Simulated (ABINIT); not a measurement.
# Beyond one shot: TePb (Fm-3m), part 3 of 3

Aim: iterate the self-energy on TePb (Fm-3m) and follow the gap from cycle to cycle.

ABINIT 10.8.3; PBE and many-body steps on it, plane waves. Known limits of the many-body steps: not at the basis limit; model gap, bands may invert with spin-orbit coupling; mesh may overstate the screening; no spin-orbit coupling; coarse k mesh.

So far. Step 7 (evGW0, cycle 3): Against the cycle before, the gap moves by +0.001 eV. Step 10 (evGW, cycle 1): Against G0W0 in ABINIT (4×4×4 mesh, 269 bands, screening to 195.9 eV, Godby-Needs plasmon pole), the gap moves by +0.084 eV.

### Step 12. Screening, 4×4×4 mesh, 269 bands, screening to 195.9 eV

This step: RPA screening on PBE from quasiparticle energies, plane waves, norm-conserving pseudopotentials.

Contents of run.abi:

```
acell 3*1.0 Angstrom
rprim 
  -0.000000000000 3.231000000000 3.231000000000
  3.231000000000 0.000000000000 3.231000000000
  3.231000000000 3.231000000000 0.000000000000
ntypat 2
znucl 52 82
natom 2
typat 1 2
xred 
  0.500000000000 0.500000000000 0.500000000000
  0.000000000000 -0.000000000000 -0.000000000000
pp_dirpath "pseudos"
pseudos "Te.upf, Pb.upf"
ecut 39
ngkpt 4 4 4
nshiftk 1
shiftk 0 0 0
kptopt 1
chksymbreak 0
istwfk *1
occopt 1
irdwfk 1
optdriver 3
nband 269
ecuteps 7.2
inclvkb 2
awtr 1
symchi 1
irdqps 1
gwcalctyp 10
nqptdm 7
qptdm 
  0.2500000000 0.0000000000 0.0000000000
  0.5000000000 0.0000000000 0.0000000000
  0.2500000000 0.2500000000 0.0000000000
  0.5000000000 0.2500000000 0.0000000000
  -0.2500000000 0.2500000000 0.0000000000
  0.5000000000 0.5000000000 0.0000000000
  -0.2500000000 0.5000000000 0.2500000000
indata_prefix "in"
outdata_prefix "out"
tmpdata_prefix "tmp"
```

Contents of mrgscr.stdin:

```
2
merged
q0_SCR
out_SCR
1
```

Run with:

```bash
OMP_NUM_THREADS=1 mpirun -n 8 abinit run.abi > log; mrgscr < mrgscr.stdin
```

Log:

```text
.Version 10.8.3 of ABINIT. v10.8.2 released Aug 2026.

 Symmetries : space group Fm -3 m (#225); Bravais cF (face-center cubic)
[... echo of the input left out ...]
== DATASET  1 ==================================================================
-   mpi_nproc: 8, omp_nthreads: 1 (-1 if OMP is not activated)

--- !DatasetInfo
iteration_state: {dtset: 1, }
dimensions: {natom: 2, nkpt: 8, mband: 269, nsppol: 1, nspinor: 1, nspden: 1, mpw: 5346, }
cutoff_energies: {ecut:  39.0, pawecutdg:  -1.0, }
[...]
q-point number  1        q = ( 0.250000, 0.000000, 0.000000) [r.l.u.]
--------------------------------------------------------------------------------
[... chi0 elements left out ...]
  Average fulfillment of the sum rule on Im[epsilon] for q-point    2 :     88.83  [%]

--------------------------------------------------------------------------------
  q-point number  2        q = ( 0.500000, 0.000000, 0.000000) [r.l.u.]
--------------------------------------------------------------------------------
[... chi0 elements left out ...]
  Average fulfillment of the sum rule on Im[epsilon] for q-point    3 :     85.38  [%]

 [... 5 further q-points ...]
```

It took 5.6 min on 8 MPI ranks of Arm Neoverse N1, shared host; peak memory 3.6 GiB.

Numbers from this step:

| Item | Value |
| --- | --- |
| plasma frequency | 30.66 eV |
| plane waves in the screening matrix | 411 |

This screening reads the quasiparticle levels of the cycle before.

### Step 13. evGW, cycle 2

This step: evGW on PBE, plane waves, norm-conserving pseudopotentials.

Changes to run.abi since step 12:

```diff
@@ -23,12 +23,10 @@
 irdwfk 1
-optdriver 3
+optdriver 4
 nband 269
-ecuteps 7.2
-inclvkb 2
-awtr 1
-symchi 1
-irdqps 1
 gwcalctyp 10
-nqptdm 7
-qptdm 
+ecutsigx 39
+symsigma 1
+nkptgw 8
+kptgw 
+  0.0000000000 0.0000000000 0.0000000000
   0.2500000000 0.0000000000 0.0000000000
@@ -40,2 +38,15 @@
   -0.2500000000 0.5000000000 0.2500000000
+bdgw 
+  19 30
+  19 30
+  19 30
+  19 30
+  19 30
+  19 30
+  19 30
+  19 30
+ecuteps 7.2
+irdscr 1
+ppmodel 1
+irdqps 1
 indata_prefix "in"
```

Run with:

```bash
OMP_NUM_THREADS=1 mpirun -n 8 abinit run.abi > log
```

Log:

```text
.Version 10.8.3 of ABINIT. v10.8.2 released Aug 2026.

 Symmetries : space group Fm -3 m (#225); Bravais cF (face-center cubic)
[... echo of the input left out ...]
== DATASET  1 ==================================================================
-   mpi_nproc: 8, omp_nthreads: 1 (-1 if OMP is not activated)

--- !DatasetInfo
iteration_state: {dtset: 1, }
dimensions: {natom: 2, nkpt: 8, mband: 269, nsppol: 1, nspinor: 1, nspden: 1, mpw: 5346, }
cutoff_energies: {ecut:  39.0, pawecutdg:  -1.0, }
[...]
.  kptgw no:  3; Maximum DeltaE = (   0.001  -0.000) for band index:  1
[...]
.  kptgw no:  7; Maximum DeltaE = (   0.001  -0.000) for band index:  1
.  kptgw no:  8; Maximum DeltaE = (  -0.002   0.000) for band index: 11

== END DATASET(S) ==============================================================
================================================================================

 -outvars: echo values of variables after computation  --------
           etotal      0.0000000000E+00
            nband         269
             nkpt           8
          spgroup         225
 [... the other variables as echoed above ...]

 Calculation completed.
```

Run time: 16 min. Hardware: 8 MPI ranks; peak memory 4.1 GiB.

Numbers from this step:

| Item | Value |
| --- | --- |
| quasiparticle gap on the mesh | 1.012 eV |
| gap of the density functional on the mesh | 0.7389 eV |
| k of the valence top | 0.5, 0, 0 |
| k of the conduction bottom | 0.5, 0, 0 |
| least direct quasiparticle gap on the computed points | 1.012 eV |

Against the cycle before, the gap moves by +0.002 eV.

### Step 14. The runs together

Times are wall times on 8 MPI ranks of Arm Neoverse N1, shared host, good to a factor of about two. A run's time includes the screening step that it read.

| run | mesh | bands | screening cutoff (eV) | DFT gap (eV) | gap on the mesh (eV) | direct (eV) | ε∞ used | time |
| --- | --- | --- | --- | --- | --- | --- | --- | --- |
| G0W0 | 4×4×4 | 269 | 195.9 | 0.739 | 0.926 | 0.926 | 38.56 | 6.5 min |
| evGW0, cycle 1 | 4×4×4 | 269 | 195.9 | 0.739 | 0.978 | 0.978 | 38.56 | 22 min |
| evGW0, cycle 2 | 4×4×4 | 269 | 195.9 | 0.739 | 0.956 | 0.956 | 38.56 | 21 min |
| evGW0, cycle 3 | 4×4×4 | 269 | 195.9 | 0.739 | 0.957 | 0.957 | 38.56 | 21 min |
| evGW, cycle 1 | 4×4×4 | 269 | 195.9 | 0.739 | 1.010 | 1.010 | 31.02 | 22 min |
| evGW, cycle 2 | 4×4×4 | 269 | 195.9 | 0.739 | 1.012 | 1.012 | 30.13 | 23 min |

### Step 15. Summary of results

```
G0W0           : 0.926 eV
evGW0, cycle 1 : 0.978 eV
evGW0, cycle 2 : 0.956 eV
evGW0, cycle 3 : 0.957 eV
evGW, cycle 1  : 1.010 eV
evGW, cycle 2  : 1.012 eV
known limits   : not at the basis limit; model gap, bands may invert with spin-orbit coupling; mesh may overstate the screening; no spin-orbit coupling; coarse k mesh
```

What this shows: Only the bands that the input lists are updated; the others, empty or deep, keep the functional's energies or take a rigid shift. The evGW loop starts from the last levels of evGW0, so its cycles and time come on top of those. evGW0 ends at 0.96 eV, +0.03 eV from G0W0, after 3 cycles that took 48 min beside the first screening; the last moved the gap by 0.001 eV. evGW ends at 1.01 eV, +0.09 eV from G0W0, after 2 cycles that took 44 min beside the first screening; the last moved the gap by 0.002 eV. The first cycle of evGW0 takes the full correction, without the factor Z, so it overshoots the one-shot value. Against experiment, by evGW, cycle 2: the direct gap of 1.01 eV lies +0.82 eV from the measured 0.19 eV (direct, 4 K, quoted 2017); the direct gap of 1.01 eV lies +0.69 eV from the measured 0.32 eV (direct, 300 K, quoted 2017); the gap of 1.01 eV lies +0.64 eV from the measured 0.37 eV (transport, 2015). An exciton line or allowed optical edge lies below the quasiparticle gap by the binding energy; a forbidden edge can push the onset above it. These are gaps on the mesh, at modest bands and cutoff. The calculation has static nuclei and no excitons; a measured gap holds zero-point and thermal motion, which in such lone-pair compounds can raise it as well as lower it. With atoms this heavy the missing spin-orbit coupling can matter too. Bands and cutoff are finite, so the gap is not at the basis limit. The miss can reach some tenths of an eV and take either sign; the mesh is an error of its own. The 4×4×4 mesh is coarse for this cell, which bears on the long-range parts of exchange and screening. Where an edge is built on 6p states of lead, bismuth or thallium, scalar-relativistic gaps usually stand too wide, by a few tenths to over one eV. With atoms this heavy and so narrow a gap, spin-orbit coupling can invert the bands. These scalar-relativistic gaps are then model values, not to be set against experiment, and a spin-orbit change taken from DFT can't simply be added. The RPA ε∞ on this mesh reaches over 25; with a narrow direct gap a coarse mesh can overstate it, and the correction is then too small. In the updated screening the q = 0 part is built from Kohn-Sham bands under a rigid shift, the other q from the quasiparticle levels.

[Paths, hosts, dates, memory and timing lines, banners, echoed tables and standing remarks are left out of the program output.]

[Logs are printed without paths, hosts, clocks, repeated set-up lines and the standing remarks that a program may print on its own settings, such as how far it seeks lower states.]

[Runs of the session that timed out or met a known fault of the program may be left out.]

[Hosts, paths, dates, database ids (printed as entryN), source tags and the programs' standing remarks are cut or masked in the printed files.]

[G0W0 gaps are taken among the corrected bands and points alone; a level outside them can change the order at an edge.]

[Where the unnamed code stands beside ABINIT at settings called matched, ABINIT's density can come from a denser mesh and the files from another edition; pairs whose starting gaps differed by over 0.03 eV were left out, so agreement reads better than it is.]
